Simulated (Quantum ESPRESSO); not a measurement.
# Pd (Palladium): phonons and their coupling to the electrons, part 2 of 3

Wanted: the coupling constant λ of Pd (Palladium) at ambient pressure.

Quantum ESPRESSO 7.5; DFT PBE, scalar-relativistic, plane waves, PseudoDojo norm-conserving pseudopotentials.

So far. Step 2 (A probe with smearing): No gap opens on this mesh, so smearing is kept; the start stands at 7.3 GPa. Step 4 (Ground state): The cell stands at 0.023 GPa, close enough for phonons. The relaxed cell has a = 3.937 Å (conventional setting).

In doubt: a PseudoDojo file used here is known to give poor structures and forces, which bears on pressures, cells, forces and phonons.

### Step 7. Phonons on a q mesh

Linear response treats each wavevector in the unit cell, with no supercell; the 4×4×4 mesh fixes the range of the force constants to be had. The change of the potential is kept for the electron-phonon matrix elements.

ph.in reads:

```
phonons
&inputph
   prefix = 'x'
   outdir = './tmp'
   fildyn = 'x.dyn'
   tr2_ph = 1.0d-18
   alpha_mix(1) = 0.4
   nmix_ph = 8
   ldisp = .true.
   nq1 = 4
   nq2 = 4
   nq3 = 4
   electron_phonon = 'interpolated'
   fildvscf = 'dvscf'
   el_ph_sigma = 0.005
   el_ph_nsigma = 10
/
```

The run is started by

```bash
OMP_NUM_THREADS=1 mpirun -n 8 ph.x -nk 8 -in ph.in > ph.out
```

What it wrote:

```text
[banners, grids, parts of the stress and lines that vanish by symmetry left out]
[banner, memory and clock lines left out]
Program PHONON v.7.5

     ./tmp/x.save/

     IMPORTANT: XC functional enforced from input :
     Exchange-correlation= PBE
                           (   1   4   3   4   0   0   0)
     Any further DFT definition will be discarded
     Please, verify this is what you really want

     G-vector sticks info

     Reading collected, re-writing distributed wavefunctions in ./tmp/

     Dynamical matrices for ( 4, 4, 4)  uniform grid of q-points
     (   8 q-points):
       N         xq(1)         xq(2)         xq(3)
       1   0.000000000   0.000000000   0.000000000
       2   0.176776695   0.176776695  -0.176776695
[...]
Number and degeneracy of irreps per q-point
       N         xq(1)         xq(2)         xq(3)   N irreps
       1   0.000000000   0.000000000   0.000000000       1
        3
       2   0.176776695   0.176776695  -0.176776695       2
        1   2
[...]
1   2
[...]
1   2
[...]
No degeneracy
[...]
No degeneracy
       7  -0.707106781   0.000000000   0.000000000       2
        1   2
       8  -0.707106781   0.353553391   0.000000000       2
        1   2

     Saving dvscf to file. Distribute only q points, not irreducible representations.

     Calculation of q =    0.0000000   0.0000000   0.0000000

     phonons

     bravais-lattice index     =            0
     lattice parameter (alat)  =       5.2609  a.u.
     unit-cell volume          =     102.9600 (a.u.)^3
     number of atoms/cell      =            1
     number of atomic types    =            1
     kinetic-energy cut-off    =      82.0000  Ry
     charge density cut-off    =     328.0000  Ry
     convergence threshold     =      1.0E-18
     beta                      =       0.4000
     number of iterations used =            8
     Exchange-correlation= PBE
                           (   1   4   3   4   0   0   0)

     celldm(1)=    5.26091  celldm(2)=    0.00000  celldm(3)=    0.00000
     celldm(4)=    0.00000  celldm(5)=    0.00000  celldm(6)=    0.00000

     crystal axes: (cart. coord. in units of alat)
               a(1) = (  0.0000  0.7071  0.7071 )
               a(2) = (  0.7071  0.0000  0.7071 )
               a(3) = (  0.7071  0.7071  0.0000 )

     reciprocal axes: (cart. coord. in units 2 pi/alat)
               b(1) = ( -0.7071  0.7071  0.7071 )
               b(2) = (  0.7071 -0.7071  0.7071 )
               b(3) = (  0.7071  0.7071 -0.7071 )

     Atoms inside the unit cell:

     Cartesian axes

     site n.  atom      mass           positions (alat units)
        1  Pd    106.4200   tau(    1) = (    0.00000    0.00000    0.00000  )

     Computing dynamical matrix for
                    q = (   0.0000000   0.0000000   0.0000000 )

     49 Sym.Ops. (with q -> -q+G )

     G cutoff =  229.9516  (  10369 G-vectors)     FFT grid: ( 32, 32, 32)

     number of k points=   145  Marzari-Vanderbilt smearing, width (Ry)=  0.0200

     PseudoPot. # 1 for Pd read from file:
     ./pseudo/Pd.upf
     Pseudo is Norm-conserving + core correction, Zval = 18.0

     Mode symmetry, O_h (m-3m)  point group:

     Atomic displacements:
     There are    1 irreducible representations

     Representation     1      3 modes -  To be done

     Alpha used in Ewald sum =   2.8000

     Representation #   1 modes #   1   2   3

     Self-consistent Calculation
      iter #   1   av.it.:   8.3
      thresh= 1.000E-02 alpha_mix =  0.400 |ddv_scf|^2 =  1.422E-05
      iter #   2   av.it.:  11.0
      thresh= 3.771E-04 alpha_mix =  0.400 |ddv_scf|^2 =  1.581E-06
[...]
End of self-consistent calculation

     Convergence has been achieved

     Number of q in the star =    1
     List of q in the star:
[...]
Diagonalizing the dynamical matrix

     q = (    0.000000000   0.000000000   0.000000000 )

 **************************************************************************
     freq (    1) =      -0.022835 [THz] =      -0.761677 [cm-1]
     freq (    2) =      -0.022835 [THz] =      -0.761677 [cm-1]
     freq (    3) =      -0.022835 [THz] =      -0.761677 [cm-1]
 **************************************************************************

     Mode symmetry, O_h (m-3m)  point group:

     freq (   1-   3) =         -0.8  [cm-1]   --> T_1u G_15  G_4- I
     Electron-phonon interaction  ...

     [... narrower broadenings left out ...]
     Gaussian Broadening:   0.020 Ry, ngauss=   0
     DOS = 13.567078 states/spin/Ry/Unit Cell at Ef= 18.956416 eV
     lambda(    1)=  0.0000   gamma=    0.05 GHz
     lambda(    2)=  0.0000   gamma=    0.05 GHz
     lambda(    3)=  0.0000   gamma=    0.05 GHz
     [... wider broadenings left out ...]

     Number of q in the star =    1
     List of q in the star:
[...]
Calculation of q =    0.1767767   0.1767767  -0.1767767
     [... set-up and bands at k+q left out ...]

     Mode symmetry, C_3v (3m)   point group:

     Atomic displacements:
     There are    2 irreducible representations

     Representation     1      1 modes -  To be done

[...]
Message from routine init_vloc:
     Interpolation table for Vloc re-allocated

     Alpha used in Ewald sum =   2.8000

     Representation #   1 mode #   1

     Self-consistent Calculation

[...]
[... iterations left out ...]
[...]
End of self-consistent calculation

     Convergence has been achieved

     Representation #   2 modes #   2   3

[...]
[... iterations left out ...]
[...]
Convergence has been achieved

[...]
Diagonalizing the dynamical matrix

     q = (    0.176776695   0.176776695  -0.176776695 )

[...]
freq (    1) =       1.956171 [THz] =      65.250854 [cm-1]
     freq (    2) =       1.956171 [THz] =      65.250854 [cm-1]
     freq (    3) =       4.621629 [THz] =     154.160964 [cm-1]
[...]
Mode symmetry, C_3v (3m)   point group:

     freq (   1-   2) =         65.3  [cm-1]   --> E    L_3
     freq (   3-   3) =        154.2  [cm-1]   --> A_1  L_1
     Electron-phonon interaction  ...

     [... narrower broadenings left out ...]
     Gaussian Broadening:   0.020 Ry, ngauss=   0
     DOS = 13.567078 states/spin/Ry/Unit Cell at Ef= 18.956416 eV
     lambda(    1)=  0.1604   gamma=    7.95 GHz
     lambda(    2)=  0.1604   gamma=    7.95 GHz
     lambda(    3)=  0.0472   gamma=   13.05 GHz
     [... wider broadenings left out ...]

[...]
[... set-up and bands at k+q left out ...]

     Mode symmetry, D_3d (-3m)  point group:

[...]
Representation #   1 mode #   1

[...]
Convergence has been achieved

     Representation #   2 modes #   2   3

[...]
Convergence has been achieved

[...]
q = (   -0.353553391  -0.353553391   0.353553391 )

[...]
freq (    1) =       3.190408 [THz] =     106.420568 [cm-1]
     freq (    2) =       3.190408 [THz] =     106.420568 [cm-1]
     freq (    3) =       6.582499 [THz] =     219.568525 [cm-1]
[...]
Mode symmetry, D_3d (-3m)  point group:

     freq (   1-   2) =        106.4  [cm-1]   --> E_u  L_3'
     freq (   3-   3) =        219.6  [cm-1]   --> A_2u L_2'
[...]
lambda(    1)=  0.0713   gamma=    9.40 GHz
     lambda(    2)=  0.0715   gamma=    9.42 GHz
     lambda(    3)=  0.0216   gamma=   12.13 GHz
[...]
Mode symmetry, C_4v (4mm)  point group:

[...]
Convergence has been achieved

     Representation #   2 modes #   2   3

[...]
Convergence has been achieved

[...]
q = (    0.353553391   0.000000000   0.000000000 )

[...]
freq (    1) =       2.961410 [THz] =      98.781990 [cm-1]
     freq (    2) =       2.961410 [THz] =      98.781990 [cm-1]
     freq (    3) =       4.505488 [THz] =     150.286904 [cm-1]
[...]
Mode symmetry, C_4v (4mm)  point group:

     freq (   1-   2) =         98.8  [cm-1]   --> E    G_5 D_5
     freq (   3-   3) =        150.3  [cm-1]   --> A_1  G_1 D_1
[...]
lambda(    1)=  0.0776   gamma=    8.82 GHz
     lambda(    2)=  0.0772   gamma=    8.77 GHz
     lambda(    3)=  0.0927   gamma=   24.39 GHz
[...]
Mode symmetry, C_s (m)     point group:

[...]
Convergence has been achieved

[...]
Convergence has been achieved

[...]
Convergence has been achieved

[...]
q = (   -0.176776695  -0.530330086   0.530330086 )

[...]
freq (    1) =       3.796155 [THz] =     126.626113 [cm-1]
     freq (    2) =       4.136965 [THz] =     137.994309 [cm-1]
     freq (    3) =       6.019965 [THz] =     200.804407 [cm-1]
[...]
Mode symmetry, C_s (m)     point group:

     freq (   1-   1) =        126.6  [cm-1]   --> A''
     freq (   2-   2) =        138.0  [cm-1]   --> A'
     freq (   3-   3) =        200.8  [cm-1]   --> A'
[...]
lambda(    1)=  0.0813   gamma=   15.18 GHz
     lambda(    2)=  0.1314   gamma=   29.12 GHz
     lambda(    3)=  0.0317   gamma=   14.90 GHz
[...]
Mode symmetry, C_2v (mm2)  point group:

[...]
Convergence has been achieved

[...]
Convergence has been achieved

[...]
Convergence has been achieved

[...]
q = (    0.000000000  -0.353553391   0.353553391 )

[...]
freq (    1) =       2.754446 [THz] =      91.878427 [cm-1]
     freq (    2) =       4.192858 [THz] =     139.858690 [cm-1]
     freq (    3) =       5.634715 [THz] =     187.953878 [cm-1]
[...]
Mode symmetry, C_2v (mm2)  point group:

     freq (   1-   1) =         91.9  [cm-1]   --> B_1  D_3  S_3
     freq (   2-   2) =        139.9  [cm-1]   --> B_2  D_4  S_4
     freq (   3-   3) =        188.0  [cm-1]   --> A_1  D_1  S_1
[...]
lambda(    1)=  0.1998   gamma=   19.63 GHz
     lambda(    2)=  0.0850   gamma=   19.36 GHz
     lambda(    3)=  0.0421   gamma=   17.31 GHz
[...]
Calculation of q =   -0.7071068   0.0000000   0.0000000
     [... set-up and bands at k+q left out ...]

     Mode symmetry, D_4h(4/mmm) point group:

     Atomic displacements:
     There are    2 irreducible representations

[...]
Alpha used in Ewald sum =   2.8000

     Representation #   1 mode #   1

[...]
Convergence has been achieved

     Representation #   2 modes #   2   3

[...]
Convergence has been achieved

[...]
Diagonalizing the dynamical matrix

     q = (   -0.707106781   0.000000000   0.000000000 )

[...]
freq (    1) =       4.466493 [THz] =     148.986162 [cm-1]
     freq (    2) =       4.466493 [THz] =     148.986162 [cm-1]
     freq (    3) =       6.373185 [THz] =     212.586569 [cm-1]
[...]
Mode symmetry, D_4h(4/mmm) point group:

     freq (   1-   2) =        149.0  [cm-1]   --> E_u  X_5' M_5'
     freq (   3-   3) =        212.6  [cm-1]   --> A_2u X_4' M_4'
     Electron-phonon interaction  ...

     [... narrower broadenings left out ...]
     Gaussian Broadening:   0.020 Ry, ngauss=   0
     DOS = 13.567078 states/spin/Ry/Unit Cell at Ef= 18.956416 eV
     lambda(    1)=  0.0824   gamma=   21.30 GHz
     lambda(    2)=  0.0807   gamma=   20.86 GHz
     lambda(    3)=  0.0446   gamma=   23.44 GHz
     [... wider broadenings left out ...]

[...]
Calculation of q =   -0.7071068   0.3535534   0.0000000
     [... set-up and bands at k+q left out ...]

     Mode symmetry, D_2d (-42m) point group:

     Atomic displacements:
     There are    2 irreducible representations

     Representation     1      1 modes -  To be done

     Representation     2      2 modes -  To be done

     Alpha used in Ewald sum =   2.8000

     Representation #   1 mode #   1

     Self-consistent Calculation

[...]
[... iterations left out ...]
[...]
End of self-consistent calculation

     Convergence has been achieved

     Representation #   2 modes #   2   3

     Self-consistent Calculation

      iter #   1   av.it.:   9.2
      thresh= 1.000E-02 alpha_mix =  0.400 |ddv_scf|^2 =  1.984E-04

      [... iterations left out ...]
      iter #  11   av.it.:  12.2
      thresh= 2.137E-10 alpha_mix =  0.400 |ddv_scf|^2 =  1.637E-20

     End of self-consistent calculation

     Convergence has been achieved

     Number of q in the star =    6
     List of q in the star:
[...]
Diagonalizing the dynamical matrix

     q = (   -0.707106781   0.353553391   0.000000000 )

 **************************************************************************
     freq (    1) =       4.034118 [THz] =     134.563687 [cm-1]
     freq (    2) =       5.334775 [THz] =     177.948929 [cm-1]
     freq (    3) =       5.334775 [THz] =     177.948929 [cm-1]
 **************************************************************************

     Mode symmetry, D_2d (-42m) point group:

     freq (   1-   1) =        134.6  [cm-1]   --> B_2  X_3  W_2
     freq (   2-   3) =        177.9  [cm-1]   --> E    X_5  W_3
     Electron-phonon interaction  ...

     [... narrower broadenings left out ...]
     Gaussian Broadening:   0.020 Ry, ngauss=   0
     DOS = 13.567078 states/spin/Ry/Unit Cell at Ef= 18.956416 eV
     lambda(    1)=  0.1486   gamma=   31.33 GHz
     lambda(    2)=  0.0542   gamma=   19.97 GHz
     lambda(    3)=  0.0545   gamma=   20.08 GHz
     [... wider broadenings left out ...]

     Number of q in the star =    6
     List of q in the star:
[...]
5   0.353553391   0.000000000  -0.707106781
          6  -0.353553391   0.000000000   0.707106781


[key lines of the parts left out:]
the Fermi energy is    18.9637 ev
```

The job ended after 31 min (8 MPI ranks of Arm Neoverse V2, shared host; 4.1 h of CPU time).

Numbers from this step:

- largest acoustic frequency at the zone centre before the sum rule: -0.76 cm⁻¹
- lowest mode on the q mesh (acoustic ones at the zone centre apart): 65.25 cm⁻¹

Frequencies (cm⁻¹) at each irreducible wavevector; negative means imaginary. Frequencies by wavevector:

| q (fractions) | star | mode 1 | mode 2 | mode 3 |
| --- | --- | --- | --- | --- |
| 0 0 0 | 1 | -0.76 | -0.76 | -0.76 |
| 0 0 0.25 | 8 | 65.25 | 65.25 | 154.2 |
| 0 0 -0.5 | 4 | 106.4 | 106.4 | 219.6 |
| 0 0.25 0.25 | 6 | 98.78 | 98.78 | 150.3 |
| 0 0.25 -0.5 | 24 | 126.6 | 138 | 200.8 |
| 0 0.25 -0.25 | 12 | 91.88 | 139.9 | 187.9 |
| 0 -0.5 -0.5 | 3 | 149 | 149 | 212.6 |
| 0.25 -0.5 -0.25 | 6 | 134.6 | 177.9 | 177.9 |

Couplings of single modes at a Gaussian broadening of 0.02 Ry, as ph.x prints them; it sets λ to zero for modes under 20 cm⁻¹. Mode couplings:

```
  q (fractions)  mode  frequency (cm⁻¹)       λ  linewidth γ (GHz)
       0 0 0.25     1             65.25  0.1604               7.95
       0 0 0.25     2             65.25  0.1604               7.95
       0 0 0.25     3             154.2  0.0472              13.05
       0 0 -0.5     1             106.4  0.0713                9.4
       0 0 -0.5     2             106.4  0.0715               9.42
       0 0 -0.5     3             219.6  0.0216              12.13
    0 0.25 0.25     1             98.78  0.0776               8.82
    0 0.25 0.25     2             98.78  0.0772               8.77
    0 0.25 0.25     3             150.3  0.0927              24.39
    0 0.25 -0.5     1             126.6  0.0813              15.18
    0 0.25 -0.5     2               138  0.1314              29.12
    0 0.25 -0.5     3             200.8  0.0317               14.9
   0 0.25 -0.25     1             91.88  0.1998              19.63
   0 0.25 -0.25     2             139.9   0.085              19.36
   0 0.25 -0.25     3             187.9  0.0421              17.31
    0 -0.5 -0.5     1               149  0.0824               21.3
    0 -0.5 -0.5     2               149  0.0807              20.86
    0 -0.5 -0.5     3             212.6  0.0446              23.44
0.25 -0.5 -0.25     1             134.6  0.1486              31.33
0.25 -0.5 -0.25     2             177.9  0.0542              19.97
0.25 -0.5 -0.25     3             177.9  0.0545              20.08
```

The acoustic modes at Γ come out as far as 0.8 cm⁻¹ from zero, where they should vanish, a small numerical error.

### Step 8. Force constants in real space

The dynamical matrices of the mesh are Fourier-transformed to force constants in real space.

q2r.in reads:

```
&input
   fildyn = 'x.dyn'
   zasr = 'crystal'
   flfrc = 'x.fc'
   la2F = .true.
/
```

The run is started by

```bash
q2r.x < q2r.in > q2r.out
```

What it wrote:

```text
[banners, grids, parts of the stress and lines that vanish by symmetry left out]
[banner, memory and clock lines left out]
Program Q2R v.7.5

  reading grid info from file x.dyn0

  reading force constants from file x.dyn1
  Dielectric Tensor not found
  nqs=            1
 q=   0.00000000  0.00000000  0.00000000
  reading force constants from file x.dyn2
  nqs=            8
 q=   0.17677670  0.17677670 -0.17677670
[...]
reading force constants from file x.dyn7
  nqs=            3
[...]
reading force constants from file x.dyn8
  nqs=            6
[...]
q=   0.35355339 -0.00000000 -0.70710678
 q=  -0.35355339 -0.00000000  0.70710678

      q-space grid ok, #points =   64

      fft-check success (sum of imaginary terms < 10^-12)

   Preparing gamma for a2F

 Broadening =      0.005
      q-space grid ok, #points =   64

      fft-check success (sum of imaginary terms < 10^-12)

 Broadening =      0.010
[...]
Broadening =      0.045
      q-space grid ok, #points =   64

      fft-check success (sum of imaginary terms < 10^-12)

 Broadening =      0.050
      q-space grid ok, #points =   64

      fft-check success (sum of imaginary terms < 10^-12)
```

The job ended after 0.48 s (1 thread).

[end of part 2 of 3]

[Host names and launcher messages were left out of these logs when they were recorded.]

[Logs are printed without paths, hosts, clocks, repeated set-up lines and the standing remarks that a program may print on its own settings, such as how far it seeks lower states.]

[Hosts, paths, dates, database ids (printed as entryN), source tags and the programs' standing remarks are cut or masked in the printed files.]
